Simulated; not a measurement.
# GaN (P6_3mc): F_i (void), q = −1

Aim: the structure, spin and electronic states of F_i (void) in GaN (P6_3mc) with charge −1. The model is a cell of 72 host atoms with 1 F put in.

Program: an electronic-structure code. Level of theory: plane-wave PAW DFT, r2SCAN; relaxation and single points of a defect supercell at fixed charge in a uniform background. Results are calculated unless marked as measured.

## (1) The starting structure

The cell holds 73 atoms: 36 Ga, 36 N and 1 F. Its edges and angles: a = 9.550 Å, b = 9.550 Å, c = 10.368 Å, α = 90.0°, β = 90.0°, γ = 120.0°. It derives from GaN (space group P6_3mc). Nearest the centre at fractional (0.667, 0.667, 0.094): F73 at 0.00 Å, N68 at 2.08 Å, Ga70 at 2.08 Å, N60 at 2.08 Å, Ga62 at 2.08 Å, N36 at 2.08 Å, Ga38 at 2.08 Å, N71 at 2.45 Å. The cell carries charge −1.

Coordinates:

```xyz
73
Lattice="9.5498 0.0000 0.0000 -4.7749 8.2704 0.0000 0.0000 0.0000 10.3677" Properties=species:S:1:pos:R:3 pbc="T T T"
Ga    1.5916    0.9189    2.5873
Ga    0.0000    1.8379    5.1792
N     1.5916    0.9189    4.5405
N     0.0000    1.8379    1.9486
Ga    1.5916    0.9189    7.7711
Ga    0.0000    1.8379   10.3630
N     1.5916    0.9189    9.7243
N     0.0000    1.8379    7.1324
Ga    0.0000    3.6757    2.5873
Ga   -1.5916    4.5947    5.1792
N     0.0000    3.6757    4.5405
N    -1.5916    4.5947    1.9486
Ga    0.0000    3.6757    7.7711
Ga   -1.5916    4.5947   10.3630
N     0.0000    3.6757    9.7243
N    -1.5916    4.5947    7.1324
Ga   -1.5916    6.4325    2.5873
Ga   -3.1833    7.3515    5.1792
N    -1.5916    6.4325    4.5405
N    -3.1833    7.3515    1.9486
Ga   -1.5916    6.4325    7.7711
Ga   -3.1833    7.3515   10.3630
N    -1.5916    6.4325    9.7243
N    -3.1833    7.3515    7.1324
Ga    4.7749    0.9189    2.5873
Ga    3.1833    1.8379    5.1792
N     4.7749    0.9189    4.5405
N     3.1833    1.8379    1.9486
Ga    4.7749    0.9189    7.7711
Ga    3.1833    1.8379   10.3630
N     4.7749    0.9189    9.7243
N     3.1833    1.8379    7.1324
Ga    3.1833    3.6757    2.5873
Ga    1.5916    4.5947    5.1792
N     3.1833    3.6757    4.5405
N     1.5916    4.5947    1.9486
Ga    3.1833    3.6757    7.7711
Ga    1.5916    4.5947   10.3630
N     3.1833    3.6757    9.7243
N     1.5916    4.5947    7.1324
Ga    1.5916    6.4325    2.5873
Ga    0.0000    7.3515    5.1792
N     1.5916    6.4325    4.5405
N     0.0000    7.3515    1.9486
Ga    1.5916    6.4325    7.7711
Ga    0.0000    7.3515   10.3630
N     1.5916    6.4325    9.7243
N     0.0000    7.3515    7.1324
Ga    7.9582    0.9189    2.5873
Ga    6.3665    1.8379    5.1792
N     7.9582    0.9189    4.5405
N     6.3665    1.8379    1.9486
Ga    7.9582    0.9189    7.7711
Ga    6.3665    1.8379   10.3630
N     7.9582    0.9189    9.7243
N     6.3665    1.8379    7.1324
Ga    6.3665    3.6757    2.5873
Ga    4.7749    4.5947    5.1792
N     6.3665    3.6757    4.5405
N     4.7749    4.5947    1.9486
Ga    6.3665    3.6757    7.7711
Ga    4.7749    4.5947   10.3630
N     6.3665    3.6757    9.7243
N     4.7749    4.5947    7.1324
Ga    4.7749    6.4325    2.5873
Ga    3.1833    7.3515    5.1792
N     4.7749    6.4325    4.5405
N     3.1833    7.3515    1.9486
Ga    4.7749    6.4325    7.7711
Ga    3.1833    7.3515   10.3630
N     4.7749    6.4325    9.7243
N     3.1833    7.3515    7.1324
F     3.1833    5.5136    0.9720
```

Screening for the image-charge correction: ε∞ = (5.83, 5.83, 6.02), ε0 = (10.10, 10.10, 11.19), computed on the host (DFPT, PBEsol, on the r2SCAN cell), and a cell off the functional's own equilibrium shifts the ionic part.

The cell's shortest repeat is 9.5 Å.

## (2) Relaxation, r2SCAN

Random displacements of about 0.05 Å break the site symmetry at the start, so that the relaxation can reach a distorted minimum if there is one. Forces are taken at one point at (¼, ¼, ¼). The cell holds 1 electron more than the neutral one, with a uniform background that keeps it neutral on the whole.

Contents of qm1.relax/input.yaml:

```yaml
crystal:
  lattice:
    - [3.18327254, 0.0, 0.0]
    - [-1.59163627, 2.75679489, 0.0]
    - [0.0, 0.0, 5.18383161]
  atoms:
    - { symbol: Ga, position: [0.66666667, 0.33333333, 0.49910624] }
    - { symbol: Ga, position: [0.33333333, 0.66666667, 0.99910624] }
    - { symbol: "N", position: [0.66666667, 0.33333333, 0.87589376] }
    - { symbol: "N", position: [0.33333333, 0.66666667, 0.37589376] }
  supercell: [3, 3, 2]
  defects:
    - { interstitial: { symbol: F, position: [0.666667, 0.666667, 0.09375] } }
total_charge: -1
basis:
  ecutwfc: 500
  xc_grid: 2
hamiltonian:
  xc: r2scan
  pseudopotentials: { kind: paw, paw: { folder: soft_1 } }
kpoints:
  mp_grid: { grid: [1, 1, 1], shift: [0.25, 0.25, 0.25] }
scf:
  occupations: { method: fixed }
  max_iter: 100
output:
  forces: true
  charged_corrections: { epsilon: [5.83, 5.83, 6.02], static_epsilon: [10.1, 10.1, 11.19] }
relax:
  f_tol: 0.02
  max_steps: 80
  random_displacement: { amplitude: 0.05, seed: 962 }
checkpoint:
  write: "../qm1.relax.run"
  compress: false
  write_wavefunctions: true
  write_every: 100000
```

Launch:

```bash
$ dft run input.yaml --threads 4 --pin off --max-ram 15073MiB --backend cpu --events-out ev --progress --plain --runs-dir out
```

Numbers of over 12 decimals in the logs are rounded to 6 here.

The log of the run:

```text
[... repeated set-up lines and file paths are left out, and long positions are rounded to six places ...]
Engine: dft, x86_64-unknown-linux-gnu
Pseudopotentials: kind: paw
Pseudopotential: Ga, paw, valence charge 13, recommended cutoff 500 eV (meta_gga), soft_1/Ga.paw
Pseudopotential: N, paw, valence charge 5, recommended cutoff 500 eV (meta_gga), soft_1/N.paw
Pseudopotential: F, paw, valence charge 7, recommended cutoff 500 eV (meta_gga), soft_1/F.paw
Functional definition: r2SCAN
  parameter k0 = 0.174
  parameter k1 = 0.065
  parameter a1 = 4.9479
  exchange = r2scan_x(k0 = k0, k1 = k1, a1 = a1)
  correlation = r2scan_c
Crystal: 73 atoms, lattice volume = 818.845 Å³
Basis set: ecut = 500 eV, 20899 PW (Γ), exchange–correlation on 144×144×160 points (8 copies of the dense FFT grid, shifted against one another)
Bands: 401, of which v1, the nominal top of the filled ones, is band 328 counted from 1 (327 counted from 0)
Symmetry: 1 space group operations
k-points: 1
Non-local potential: Ga, projectors of the file, l = 0: 2, l = 1: 2, l = 2: 3, l = 3: 1
Non-local potential: N, projectors of the file, l = 0: 2, l = 1: 2, l = 2: 1
Non-local potential: F, projectors of the file, l = 0: 2, l = 1: 2, l = 2: 1
PAW form: soft (Blöchl's): semilocal exchange-correlation on the pseudo side does not see the compensation charge
PAW frozen core: Ga, regenerated for the run's functional (the file was generated under x = pbe(κ = 0.804, μ = 0.219515), c = pbe(β = 0.066725))
PAW frozen core: N, regenerated for the run's functional (the file was generated under x = pbe(κ = 0.804, μ = 0.219515), c = pbe(β = 0.066725))
PAW frozen core: F, regenerated for the run's functional (the file was generated under x = pbe(κ = 0.804, μ = 0.219515), c = pbe(β = 0.066725))
PAW one-centre angular grid: Ga, 590 points (default); XC on 160 Gauss nodes
PAW one-centre angular grid: N, 302 points (default); XC on 160 Gauss nodes
PAW one-centre angular grid: F, 302 points (default); XC on 160 Gauss nodes
Initial density: superposition of atomic densities (chi_scale 0.1, normalization cell, long waves kept (reshape's long-wave potential 0.80 eV rms))
Initial wavefunctions: pseudopotential atomic-orbital guess
Functional: x = r2scan, c = r2scan; τ floored in thin density (d = 2e-4 eV/Å³)
SCF iter   1: F=—  HF=-151185.874227 eV  |F-HF|=—  |Δ(HF+E_count)|=         —  Δρ=1.92e-1  dr2=4.75e2  dr2_τ=1.83e1  ethr=3.10e-3  ⟨swp⟩=4.0  Hψ=1070  notcnv=0  defer=71
preconditioner: auto → Resta (q_TF=auto, 2.629 Å⁻¹)  ε∞=4.5  [insulator: Δε(μ)=0.261 eV  Ē_g=17.803 eV  n_scr=236 (ndim 8)  ℏωp=33.2 eV  f_vac=0.000  ε∞_Penn≈4.5]
SCF iter   2: F=—  HF=-151165.527331 eV  |F-HF|=—  |Δ(HF+E_count)|=    2.03e1  Δρ=1.19e-1  dr2=7.49e1  dr2_τ=1.11e1  ethr=3.10e-3  ⟨swp⟩=4.0  Hψ=1437  notcnv=0  defer=70
SCF iter   3: F=—  HF=-151149.334970 eV  |F-HF|=—  |Δ(HF+E_count)|=    1.62e1  Δρ=5.92e-2  dr2=2.21e1  dr2_τ=6.67e-1  ethr=3.10e-3  ⟨swp⟩=4.0  Hψ=1107  notcnv=0  defer=70
SCF iter   4: F=—  HF=-151145.211093 eV  |F-HF|=—  |Δ(HF+E_count)|=    4.12e0  Δρ=2.23e-2  dr2=2.33e0  dr2_τ=1.75e-1  ethr=3.10e-3  ⟨swp⟩=4.0  Hψ=1110  notcnv=0  defer=71
SCF iter   5: F=—  HF=-151144.982974 eV  |F-HF|=—  |Δ(HF+E_count)|=   2.28e-1  Δρ=7.59e-3  dr2=4.76e-1  dr2_τ=4.62e-2  ethr=3.56e-4  ⟨swp⟩=4.0  Hψ=773  notcnv=0  defer=70
SCF iter   6: F=—  HF=-151144.862985 eV  |F-HF|=—  |Δ(HF+E_count)|=   1.20e-1  Δρ=1.98e-3  dr2=2.97e-2  dr2_τ=1.45e-3  ethr=7.25e-5  ⟨swp⟩=2.0  Hψ=768  notcnv=0  defer=71
SCF iter   7: F=—  HF=-151144.865861 eV  |F-HF|=—  |Δ(HF+E_count)|=   2.88e-3  Δρ=1.41e-3  dr2=1.42e-2  dr2_τ=7.31e-4  ethr=4.52e-6  ⟨swp⟩=3.0  Hψ=669  notcnv=0  defer=71
SCF iter   8: F=—  HF=-151144.862282 eV  |F-HF|=—  |Δ(HF+E_count)|=   3.58e-3  Δρ=5.23e-4  dr2=2.18e-3  dr2_τ=9.54e-5  ethr=2.16e-6  ⟨swp⟩=2.0  Hψ=664  notcnv=0  defer=71
SCF iter   9: F=—  HF=-151144.862268 eV  |F-HF|=—  |Δ(HF+E_count)|=   1.43e-5  Δρ=1.43e-4  dr2=1.87e-4  dr2_τ=9.02e-6  ethr=3.32e-7  ⟨swp⟩=2.0  Hψ=662  notcnv=0  defer=67
SCF iter  10: F=—  HF=-151144.862238 eV  |F-HF|=—  |Δ(HF+E_count)|=   3.03e-5  Δρ=4.40e-5  dr2=1.86e-5  dr2_τ=2.48e-6  ethr=2.84e-8  ⟨swp⟩=3.0  Hψ=664  notcnv=0  defer=69
SCF iter  11: F=-151144.862236 eV  HF=-151144.862236 eV  |F-HF|=2.86e-7  |Δ(HF+E_count)|=   1.40e-6  Δρ=1.14e-5  dr2=9.07e-7  dr2_τ=1.08e-7  ethr=1.52e-9  ⟨swp⟩=4.0  Hψ=1064  notcnv=0
SCF 1 converged in 11 iterations: F = -151144.862236 eV  dr2 = 9.07e-7
  greatest PAW one-centre occupation: 0.995 electrons in one spin orbital (limit 2), on the Ga atom at site 37 (counted from 0), in its partial waves of l = 2
relax step   1: F+E_penalty+E_count = -151144.86223583 eV  Δ(F+E_penalty+E_count) = +0.000e0 eV  max|allowed force component| = 3.888e0 eV/Å  Δτ_max = 0.0000 Å  (11 SCF iters, dr2 threshold 1.00e-5 eV, accepted)
[... the SCF cycles and remarks between the steps are left out from here to the last step ...]
relax step   2: F+E_penalty+E_count = -151147.19616720 eV  Δ(F+E_penalty+E_count) = -2.334e0 eV  max|allowed force component| = 1.135e0 eV/Å  Δτ_max = 0.1537 Å  (6 SCF iters, dr2 threshold 1.00e-4 eV, accepted)
relax step   3: F+E_penalty+E_count = -151147.75812644 eV  Δ(F+E_penalty+E_count) = -5.620e-1 eV  max|allowed force component| = 3.322e-1 eV/Å  Δτ_max = 0.1720 Å  (6 SCF iters, dr2 threshold 8.05e-5 eV, accepted)
relax step   4: F+E_penalty+E_count = -151147.77498420 eV  Δ(F+E_penalty+E_count) = -1.686e-2 eV  max|allowed force component| = 3.226e-2 eV/Å  Δτ_max = 0.0383 Å  (5 SCF iters, dr2 threshold 9.40e-6 eV, accepted)
SCF iter   1: F=—  HF=-151147.773005 eV  |F-HF|=—  |Δ(HF+E_count)|=         —  Δρ=8.07e-4  dr2=1.88e-3  dr2_τ=6.60e-3  ethr=4.62e-6  ⟨swp⟩=4.0  Hψ=908  notcnv=0  defer=71
SCF iter   2: F=—  HF=-151147.774644 eV  |F-HF|=—  |Δ(HF+E_count)|=   1.64e-3  Δρ=4.22e-4  dr2=5.15e-4  dr2_τ=8.50e-6  ethr=2.86e-7  ⟨swp⟩=2.0  Hψ=768  notcnv=0  defer=71
SCF iter   3: F=—  HF=-151147.774682 eV  |F-HF|=—  |Δ(HF+E_count)|=   3.78e-5  Δρ=5.14e-5  dr2=1.73e-5  dr2_τ=1.93e-6  ethr=7.85e-8  ⟨swp⟩=2.0  Hψ=662  notcnv=0  defer=67
SCF iter   4: F=—  HF=-151147.775196 eV  |F-HF|=—  |Δ(HF+E_count)|=   5.14e-4  Δρ=2.53e-5  dr2=4.34e-6  dr2_τ=5.49e-7  ethr=2.63e-9  ⟨swp⟩=2.0  Hψ=660  notcnv=0  defer=67
SCF iter   5: F=—  HF=-151147.775196 eV  |F-HF|=—  |Δ(HF+E_count)|=   4.20e-7  Δρ=8.60e-6  dr2=5.23e-7  dr2_τ=3.46e-8  ethr=6.62e-10  ⟨swp⟩=2.0  Hψ=659  notcnv=0  defer=67
SCF iter   6: F=-151147.775196 eV  HF=-151147.775196 eV  |F-HF|=3.67e-9  |Δ(HF+E_count)|=   7.46e-8  Δρ=2.45e-6  dr2=3.35e-8  dr2_τ=3.08e-9  ethr=1.52e-11  ⟨swp⟩=4.0  Hψ=1247  notcnv=0
SCF 5 converged in 6 iterations: F = -151147.775196 eV  dr2 = 3.35e-8
relax step   5: F+E_penalty+E_count = -151147.77519585 eV  Δ(F+E_penalty+E_count) = -2.116e-4 eV  max|allowed force component| = 8.692e-3 eV/Å  Δτ_max = 0.0058 Å  (6 SCF iters, accepted)
NSCF: frozen V_eff on 1 k-points
the band table was solved once a step of the walk had ended and its energy, with any forces and stress, was formed, with the checks that follow a solve (1504 applications of the Hamiltonian). They found nothing against the state; [...]
iter 1 solved again at ethr=5.11e-12 eV; its pass at ethr=3.10e-3 eV (dr2=3.35e-8 eV) is discarded
SCF iter   1: F=—  HF=-151147.775196 eV  |F-HF|=—  |Δ(HF+E_count)|=         —  Δρ=2.45e-6  dr2=3.35e-8  dr2_τ=3.08e-9  ethr=5.11e-12  ⟨swp⟩=2.0  Hψ=1437  notcnv=0
SCF iter   2: F=-151147.775196 eV  HF=-151147.775196 eV  |F-HF|=1.11e-8  |Δ(HF+E_count)|=   9.52e-9  Δρ=1.31e-6  dr2=9.54e-9  dr2_τ=5.00e-10  ethr=5.11e-12  ⟨swp⟩=3.0  Hψ=1060  notcnv=0
SCF 6 converged in 2 iterations: F = -151147.775196 eV  dr2 = 9.54e-9
NSCF: frozen V_eff on 1 k-points
the band table was solved once a step of the walk had ended and its energy, with any forces and stress, was formed, with the checks that follow a solve (1124 applications of the Hamiltonian). They found nothing against the state; [...]
SCF converged after 2 iterations
Free energy (F): -151147.775196 eV
Harris-Foulkes:  -151147.775196 eV  (|F-HF|=1.11e-8)
Internal energy: -151147.775196 eV  (E = F + TS)
E sigma→0 (E₀):  -151147.775196 eV
Fermi energy:    9.306986 eV
--- Per-component energies (eV) ---
  E_band       = -484.856672
  E_kinetic    = 8884.577287
  E_local      = -51425.581152  (includes V_loc(G=0)·N_el)
  E_nonlocal   = -1816.586090
  E_hartree    = 32562.607378
  E_xc         = -4261.752465
  E_vxc        = -5172.675282  (∫ρ·V_xc dr)
  E_paw        = -77305.636717  (= ΣΔE_a)
  E_vpaw       = -16363.036536  (= ΣTr[D̂ρ^β])
  E_aug_tail   = 0.001186  (compensation charges beyond the density's cutoff)
  E_vtau       = 283.229272  (kinetic-family band-sum trace: ∫τ·v_τ [+ j·A + Jᵃ·Aᵃ] dr)
  E_ewald      = -57760.798547
  E_core_change = -24.606077  (= ΣΔE_core)
  E_smearing   = -0.000000  (= −TS)
  E_closure    = 0.000000  (closes the sum)
  E_deformation_potential = -18.203478  (in the stress; not in F)
  Σ components = -151147.775196   (vs F -151147.775196, Δ=0.00e0)
--- Forces (eV/Å), atoms counted from 1 ---
  atom   1  Ga     0.00034739    -0.00580631     0.00109646
  atom   2  Ga    -0.00144893     0.00136810     0.00159192
  [... 33 atoms left out ...]
  atom  36  N      0.00469060    -0.00226544    -0.00102644
  [... 1 atom left out ...]
  atom  38  Ga    -0.00084005     0.00871250    -0.00095282
  [... 2 atoms left out ...]
  atom  41  Ga    -0.00058511    -0.00346364    -0.00076405
  [... 18 atoms left out ...]
  atom  60  N     -0.00305200     0.00027079     0.00006293
  [... 1 atom left out ...]
  atom  62  Ga     0.00079173     0.00448588    -0.00302745
  [... 2 atoms left out ...]
  atom  65  Ga    -0.00052349    -0.00166983    -0.00126603
  [... 2 atoms left out ...]
  atom  68  N     -0.00369615     0.00012456     0.00307542
  [... 1 atom left out ...]
  atom  70  Ga     0.00134584    -0.00259231     0.00120295
  atom  71  N      0.00175812     0.00659371     0.00049650
  [... 1 atom left out ...]
  atom  73  F     -0.00153872     0.00455222     0.00041400
  max |Σ_I F_I| component: 2.10e-3 eV/Å
--- Charged-cell corrections in eV (Makov–Payne, q = -1.000 e, ε = [10.100, 10.100, 11.190]) ---
  F (periodic)     = -151147.775196  (uncorrected; the corrections below are reported, never added to it)
  E_corr1          = +0.209877  (monopole, q²α_M/2ε̄L, of the cell on which ε is isotropic)
  F Makov-Payne    = -151147.565319  (F + E_corr1; no measured alignment; for a localised charge, not one spread in a band: unchecked)
  no potential alignment in this run, which stands beside a crystal: run the host's input off dft write-host-input, and read the two finished runs by dft place-levels (neither reads a slab, a wire or a sheet, whose cell leaves a vacuum)
--- Band table (eV) ---
  k-point 0: bands = ["-15.5138", "-7.0544", "-6.8676", "-6.8086", [... 393 left out ...] "18.7870", "18.9224", "19.0657", "19.1841"]
--- Relaxed structure (5 steps of the walk, 5 accepted, 0 SCFs on fresh bases) ---
  F+E_penalty+E_count = -151147.77519585 eV   max|allowed force component| = 8.692e-3 eV/Å
  atoms:
    - { symbol: Ga, position: [0.222284, 0.111455, 0.248951] }
    - { symbol: Ga, position: [0.111378, 0.222354, 0.502647] }
    [... 33 atoms left out ...]
    - { symbol: N, position: [0.432873, 0.549512, 0.195564] }
    [... 1 atom left out ...]
    - { symbol: Ga, position: [0.447011, 0.556723, 1.000753] }
    [... 2 atoms left out ...]
    - { symbol: Ga, position: [0.556744, 0.776931, 0.249340] }
    [... 18 atoms left out ...]
    - { symbol: N, position: [0.783894, 0.549793, 0.195128] }
    [... 1 atom left out ...]
    - { symbol: Ga, position: [0.776432, 0.556878, 1.000351] }
    [... 2 atoms left out ...]
    - { symbol: Ga, position: [0.887515, 0.776911, 0.249207] }
    [... 2 atoms left out ...]
    - { symbol: N, position: [0.784086, 0.900605, 0.195465] }
    [... 1 atom left out ...]
    - { symbol: Ga, position: [0.776364, 0.886197, 1.000670] }
    - { symbol: N, position: [0.897686, 0.782210, 0.931698] }
    [... 1 atom left out ...]
    - { symbol: F, position: [0.666666, 0.666624, 0.074403] }
```

The job ended after 2 min (4 threads of Intel Xeon Platinum 8559C (Emerald Rapids), shared host; peak memory 2.9 GiB).

Relaxation path:

| step | energy less that of the first step (eV) | largest force component (eV/Å) |
| --- | --- | --- |
| 1 | 0.0000 | 3.8876 |
| 2 | -2.3339 | 1.1348 |
| 3 | -2.8959 | 0.3322 |
| 4 | -2.9127 | 0.0323 |
| 5 | -2.9130 | 0.0087 |

The atoms that moved most (Å, from the sites as typed, ahead of the random displacement, the mean shift of all atoms taken out):

| atom | dx | dy | dz | length |
| --- | --- | --- | --- | --- |
| F73 | -0.001 | -0.001 | -0.205 | 0.205 |
| N36 | -0.083 | -0.051 | 0.075 | 0.123 |
| N68 | 0.003 | 0.096 | 0.074 | 0.121 |
| N60 | 0.085 | -0.048 | 0.070 | 0.120 |
| N39 | -0.001 | -0.075 | -0.068 | 0.101 |
| N71 | 0.062 | 0.036 | -0.069 | 0.099 |
| N47 | -0.065 | 0.034 | -0.065 | 0.098 |
| Ga9 | -0.030 | -0.019 | 0.041 | 0.054 |

The largest force component ends at 0.0087 eV/Å, within the tolerance of 0.02 eV/Å. The energy fell by 2.91 eV, counted from the randomly displaced start.

Neighbours of F73 at the end:

| atom | distance (Å) |
| --- | --- |
| Ga70 | 1.970 |
| Ga38 | 1.971 |
| Ga62 | 1.971 |
| N60 | 2.305 |
| N36 | 2.306 |
| N68 | 2.307 |
| N47 | 2.415 |
| N71 | 2.416 |
| N39 | 2.417 |

[end of part 1 of 2]

[Logs are printed without paths, hosts, clocks, repeated set-up lines and the standing remarks that a program may print on its own settings, such as how far it seeks lower states.]

[Hosts, paths, dates, database ids (printed as entryN), source tags and the programs' standing remarks are cut or masked in the printed files.]

[A defect's name tells the site on which it was built; relaxed atoms can leave that site.]

[For some hosts the program warned that the k-mesh of the response run may be too coarse for force constants and the static dielectric constant; such warnings are not shown here.]
